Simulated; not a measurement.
# Charge state 0 of V_C in K2PdC2 (P-3m1), part 2 of 2

One charge state (0) of a vacancy in K2PdC2 (P-3m1), run in a cell of 60 host atoms with 1 C taken out.

Plane-wave PAW DFT, PBEsol; relaxation and single points of a defect supercell.

So far: The starting structure; Relaxing the atoms, PBEsol.

## 3. Single point

Level of this step: plane-wave PAW DFT, PBEsol; single point of a neutral defect supercell on the structure relaxed with PBEsol.

This run also reports how far each state near the gap is spread.

Contents of q0.point/input.yaml:

```yaml
crystal:
  checkpoint: "../q0.relax.run"
  host: checkpoint
basis:
  ecutwfc: 420
  xc_grid: 2
hamiltonian:
  xc: pbesol
kpoints:
  mp_grid: { grid: [1, 1, 1], shift: [0.25, 0.25, 0.25] }
scf:
  occupations: { method: fixed }
  max_iter: 100
output:
  forces: true
  eigenvalues: true
  charged_corrections:
    epsilon: [3.61, 3.61, 9.37]
    static_epsilon: [6.18, 6.18, 20.91]
    defect_position: [0.5, 0.666667, 0.310098]
  eigenstates: { localisation: true }
  populations: true
  band_densities: [{ bands: [v1, v1] }, { bands: [c1, c1] }]
  write_density: true
  write_potential: true
  volumetric_format: npy
checkpoint:
  read: "../q0.relax.run"
  write: "../q0.point.run"
  compress: false
  write_wavefunctions: false
  write_every: 100000
```

Launch:

```
$ dft run input.yaml --threads 4 --pin off --max-ram 6594MiB --backend cpu --events-out ev --progress --plain --runs-dir out
```

Numbers of over 12 decimals in the logs are rounded to 6 here.

Output:

```text
[...]
crystal.checkpoint: the structure is that of <dir>, a `relax` run, at its step 6: its result, under pbesol at a charge of 0 e; 59 atoms read, 0 with a starting moment; crystal.structure_sha256 for this input is
[...]
Crystal: 59 atoms, lattice volume = 1405.716 Å³
Basis set: ecut = 420 eV, 27449 PW (Γ), exchange–correlation on 144×216×144 points (8 copies of the dense FFT grid, shifted against one another)
Bands: 321, of which v1, the nominal top of the filled ones, is band 262 counted from 1 (261 counted from 0)
Symmetry: 1 space group operations
[...]
k-points: 1
[...]
Stability of the state it starts from, as read at its close in the unpolarized treatment: not read negative (Ritz values of 1 − χ₀K, real part plus size of imaginary part, from 0.90 to 1.4, by its mixing steps under no symmetry)
[...]
SCF iter   1: F=—  HF=-124930.589799 eV  |F-HF|=—  |Δ(HF+E_count)|=         —  Δρ=4.56e-7  dr2=3.02e-9  ethr=1.82e-12  ⟨swp⟩=3.0  Hψ=791  notcnv=0
[...]
SCF iter   4: F=-124930.589799 eV  HF=-124930.589799 eV  |F-HF|=1.75e-9  |Δ(HF+E_count)|=  8.44e-10  Δρ=6.74e-7  dr2=4.20e-9  ethr=1.00e-12  ⟨swp⟩=5.0  Hψ=1475  notcnv=0
SCF 1 converged in 4 iterations: F = -124930.589799 eV  dr2 = 4.20e-9
[...]
SCF converged after 4 iterations
Free energy (F): -124930.589799 eV
[...]
Internal energy: -124930.589799 eV  (E = F + TS)
E sigma→0 (E₀):  -124930.589799 eV
Fermi energy:    5.750367 eV
[...]
--- Forces (eV/Å), atoms counted from 1 ---
  atom   1  K     -0.00034792    -0.00006050    -0.00044959
  atom   2  K     -0.00002209     0.00030617     0.00022808
  [... 8 atoms left out ...]
  atom  11  K      0.00023293    -0.00052311    -0.00059950
  atom  12  K     -0.00250565    -0.00138157    -0.00044102
  [... 8 atoms left out ...]
  atom  21  K      0.00035486     0.00000690    -0.00125132
  [... 20 atoms left out ...]
  atom  42  K      0.00052094     0.00048921    -0.00038817
  [... 8 atoms left out ...]
  atom  51  K      0.00047675     0.00072562     0.00028020
  atom  52  K     -0.00045300     0.00154350     0.00044685
  atom  53  Pd     0.00399535    -0.00313401    -0.01813095
  atom  54  C     -0.00332463     0.00117276     0.01157025
  [... 2 atoms left out ...]
  atom  57  Pd     0.00302239     0.00057985     0.00973127
  [... 1 atom left out ...]
  atom  59  C     -0.00323748    -0.00384150    -0.00565319
  max |Σ_I F_I| component: 1.42e-5 eV/Å
--- Band table (eV) ---
[...]
--- Löwdin populations: 59 sites ---
  site symbol       q [e]
     0      K      8.4254
     1      K      8.4236
  [... 8 atoms left out ...]
    10      K      8.4535
    11      K      8.4675
  [... 8 atoms left out ...]
    20      K      8.4526
  [... 20 atoms left out ...]
    41      K      8.4622
  [... 8 atoms left out ...]
    50      K      8.4511
    51      K      8.4747
    52     Pd     17.2046
    53      C      5.1740
  [... 2 atoms left out ...]
    56     Pd     17.4884
  [... 1 atom left out ...]
    58      C      4.6598
  spilling = 0.008171 (of n_electrons = 524.000000)
--- Band densities, each state counted as filled ---
  window                                       electrons  max residual (eV)  cut levels
  bands: [v1, v1]                               2.000000             1.1e-9           0
  bands: [c1, c1]                               2.000000             1.8e-6           0
```

Run time: 26 s. Hardware: 4 threads of Arm Neoverse V2, shared host; peak memory 2.4 GiB; 99 s of CPU time.

The column dr2 measures how far the density is from self-consistency, as an energy; F and HF (Harris–Foulkes) agree once it is small.

From eigenstates.tsv, first k-point; energies on the run's zero. The participation number counts the atoms that a state is spread over, of 59; bands count from 0.

```tsv
spin	band	energy (eV)	occupation	participation	largest share on	share
both	256	4.697	2.00	19.3	Pd48	0.11
both	257	4.705	2.00	18.8	Pd38	0.12
both	258	4.708	2.00	24.2	Pd3	0.07
both	259	4.711	2.00	18.8	Pd8	0.12
both	260	4.780	2.00	7.6	Pd53	0.25
both	261	5.750	2.00	3.9	C54	0.45
both	262	5.753	0.00	3.9	C54	0.45
both	263	6.807	0.00	49.8	Pd28	0.04
both	264	6.884	0.00	48.1	Pd48	0.04
both	265	6.991	0.00	40.8	Pd8	0.04
both	266	7.065	0.00	34.1	Pd28	0.07
```

Under PBEsol at one point at (¼, ¼, ¼), the highest filled state is spread over 4 of 59 atoms, and the lowest empty one, 0.00 eV above it, is spread over 4 of 59 atoms.

Valence electrons by atom (Löwdin), nearest atoms first, with the excess over far atoms of the same element, which can also hold differences between inequivalent host sites (the log counts sites from 0):

```tsv
atom	distance from the centre (Å)	electrons	excess
C54	1.04	5.174	0.457
Pd57	1.99	17.488	0.119
K51	2.87	8.451	0.025
K11	2.89	8.453	0.027
K21	2.89	8.453	0.026
Pd53	2.97	17.205	-0.165
K42	3.49	8.462	0.036
K12	3.50	8.467	0.041
```

Smooth density of the highest filled band in the bc plane at fractional x = 0.500, through the centre, with atoms of Pd and C within 0.45 Å of it.

Ten steps, logarithmic in the rise over the least value, from '0' (0.00 Å⁻³) to '9' (0.34 Å⁻³), each cell a mean:
```
1000000000000010000000112357667532100000000
0000000000000010000000012344234432100000000
0000000000000000000000001122012211000000000
0000000000000000000000000011111100000000000
0000000000000000000000000001111100000000000
0000000000000000000000000012112100000000000
0000000000000000000000000124444210000000000
0000000000000000000000000134444210000000000
0000000000000000000000000112112110000000000
0000000000000000000000000011001100000000000
0000000000000000000000000014443100000000000
0000000000000000000000000013553100000000000
0000000000000000000000000014554100000000000
0000000000000000000000000012122100000000000
0000000000000000000000001110000111000000000
0000000000000000000000011221001221100000000
0000000000000000000000122343223432210000000
0000000000000000000000123567567653210000000
0000000000000000000001134579999754310000000
0000000000000001000000124568778653210000000
0000000000000000000000123344224433210000000
0000000000000000000000111115555112110000000
1000000000000010000000111037997211110000000
1000000000000011000000112246886422110000001
```
Columns run along b (15.3 Å), rows up along c (10.5 Å). Atoms in or near the plane, at fractional coordinates: Pd at (0.00, 0.00), C at (0.00, 0.31), C at (0.00, 0.19), Pd at (0.00, 0.50), C at (0.00, 0.81), C at (0.00, 0.69), Pd at (0.33, 0.00), C at (0.33, 0.31), C at (0.33, 0.19), Pd at (0.33, 0.50), C at (0.33, 0.81), C at (0.33, 0.69), Pd at (0.67, 0.03), C at (0.67, 0.21) and more.

Smooth density of the lowest empty band in the bc plane at fractional x = 0.500, through the centre, with atoms of Pd and C within 0.45 Å of it.

Values in Å⁻³, 13 rows by 16 columns, each cell a mean:
```
0.00 0.00 0.00 0.00 0.00 0.00 0.00 0.00 0.00 0.02 0.05 0.05 0.01 0.00 0.00 0.00
0.00 0.00 0.00 0.00 0.00 0.00 0.00 0.00 0.00 0.00 0.00 0.00 0.00 0.00 0.00 0.00
0.00 0.00 0.00 0.00 0.00 0.00 0.00 0.00 0.00 0.00 0.00 0.00 0.00 0.00 0.00 0.00
0.00 0.00 0.00 0.00 0.00 0.00 0.00 0.00 0.00 0.00 0.02 0.01 0.00 0.00 0.00 0.00
0.00 0.00 0.00 0.00 0.00 0.00 0.00 0.00 0.00 0.00 0.01 0.01 0.00 0.00 0.00 0.00
0.00 0.00 0.00 0.00 0.00 0.00 0.00 0.00 0.00 0.00 0.01 0.01 0.00 0.00 0.00 0.00
0.00 0.00 0.00 0.00 0.00 0.00 0.00 0.00 0.00 0.00 0.03 0.01 0.00 0.00 0.00 0.00
0.00 0.00 0.00 0.00 0.00 0.00 0.00 0.00 0.00 0.00 0.00 0.00 0.00 0.00 0.00 0.00
0.00 0.00 0.00 0.00 0.00 0.00 0.00 0.00 0.00 0.01 0.00 0.01 0.01 0.00 0.00 0.00
0.00 0.00 0.00 0.00 0.00 0.00 0.00 0.00 0.01 0.04 0.10 0.09 0.02 0.00 0.00 0.00
0.00 0.00 0.00 0.00 0.00 0.00 0.00 0.00 0.01 0.05 0.18 0.13 0.02 0.00 0.00 0.00
0.00 0.00 0.00 0.00 0.00 0.00 0.00 0.00 0.00 0.01 0.03 0.02 0.01 0.00 0.00 0.00
0.00 0.00 0.00 0.00 0.00 0.00 0.00 0.00 0.00 0.01 0.17 0.07 0.00 0.00 0.00 0.00
```
Columns run along b (15.3 Å), rows up along c (10.5 Å). Atoms in or near the plane, at fractional coordinates: Pd at (0.00, 0.00), C at (0.00, 0.31), C at (0.00, 0.19), Pd at (0.00, 0.50), C at (0.00, 0.81), C at (0.00, 0.69), Pd at (0.33, 0.00), C at (0.33, 0.31), C at (0.33, 0.19), Pd at (0.33, 0.50), C at (0.33, 0.81), C at (0.33, 0.69), Pd at (0.67, 0.03), C at (0.67, 0.21) and more.

Electrostatic potential energy in the bc plane at fractional x = 0.500, through the centre, with atoms of Pd and C within 0.45 Å of it. With pseudopotentials it is smooth inside the atoms' cores, unlike the true potential.

Values in eV, 13 rows by 16 columns, each cell a mean:
```
-31   6   8   8  -6 -40  -1   8   8   6 -17  -5   8   7   8 -21
 -6   8   7   8   6 -12   7   7   7   8 -12   1   8   6   8  -1
-33   8   7   8   0 -48   4   7   7   7 -37 -11   8   7   8 -19
-24   8   7   8   2 -37   5   7   7   7 -34  -9   8   7   8 -14
-17   8   6   7   3 -27   5   7   7   8 -18  -2   8   6   8  -9
-16   7   7   8   1 -23   2   8   7   6 -22  -7   8   7   8 -11
-43   5   8   8 -11 -55  -7   8   8   2 -49 -25   8   8   7 -34
 -9   8   7   8   3 -14   5   8   7   7  -9   0   8   7   8  -5
-25   8   7   7   2 -38   4   7   6   9   9   9   8   6   8 -14
-22   8   7   8   3 -33   5   7   7   8 -17  -2   8   7   8 -11
-34   8   7   7  -1 -48   4   7   7   8 -31  -9   8   7   8 -19
 -4   8   7   8   5  -8   7   7   7   7 -15  -3   8   7   8   0
-39   5   8   8 -10 -48  -3   8   8   2 -51 -26   8   8   7 -26
```
Columns run along b (15.3 Å; values clipped at the 3rd and 97th percentile), rows up along c (10.5 Å). Atoms in or near the plane, at fractional coordinates: Pd at (0.00, 0.00), C at (0.00, 0.31), C at (0.00, 0.19), Pd at (0.00, 0.50), C at (0.00, 0.81), C at (0.00, 0.69), Pd at (0.33, 0.00), C at (0.33, 0.31), C at (0.33, 0.19), Pd at (0.33, 0.50), C at (0.33, 0.81), C at (0.33, 0.69), Pd at (0.67, 0.03), C at (0.67, 0.21) and more.

## 4. What came out

| Item | Value |
| --- | --- |
| charge | 0 |
| total moment | none, the run has no spin polarisation |
| energy gained in the first finished relaxation of this state as set up | 3.15 eV, from the randomly displaced start |
| largest displacement from the ideal sites | 0.28 Å |
| atoms nearest to the centre | C 1.04, Pd 1.99, K 2.87, K 2.89, K 2.89, Pd 2.97 Å |
| highest filled state at the first k-point | spread over 4 of 59 atoms |
| lowest empty state at the first k-point | 0.00 eV above it, spread over 4 of 59 atoms |

In words: At charge 0 the cell relaxes by 3.15 eV from its start (a figure that depends in part on that start) in its first finished relaxation; after the last one (PBEsol) atoms stand up to 0.28 Å from the ideal sites; at the first k-point the highest filled state is spread over 4 of 59 atoms and the lowest empty one lies 0.00 eV above it. place-levels (PBEsol) holds charge 0 at 0 μB, and puts (+1/0) at 0.54 eV and (0/−1) at 1.00 eV above the valence top, with a gap of 1.34 eV. The energy fell by 3.151 eV from the randomly displaced start; against the sites as typed, Pd53 ends farthest off, by 0.28 Å, once the mean shift is taken out. Filled and empty levels lie under 1 eV apart, and no spin-polarised run was made, so a triplet could lie lower. What this leaves open: one k-point off the zone centre stands for the whole zone; PBEsol makes the gap too small and tends to spread out bound carriers; spin–orbit coupling, which can matter with heavy atoms, is left out.

[Logs are printed without paths, hosts, clocks, repeated set-up lines and the standing remarks that a program may print on its own settings, such as how far it seeks lower states.]

[Hosts, paths, dates, database ids (printed as entryN), source tags and the programs' standing remarks are cut or masked in the printed files.]

[A defect's name tells the site on which it was built; relaxed atoms can leave that site.]

[For some hosts the program warned that the k-mesh of the response run may be too coarse for force constants and the static dielectric constant; such warnings are not shown here.]
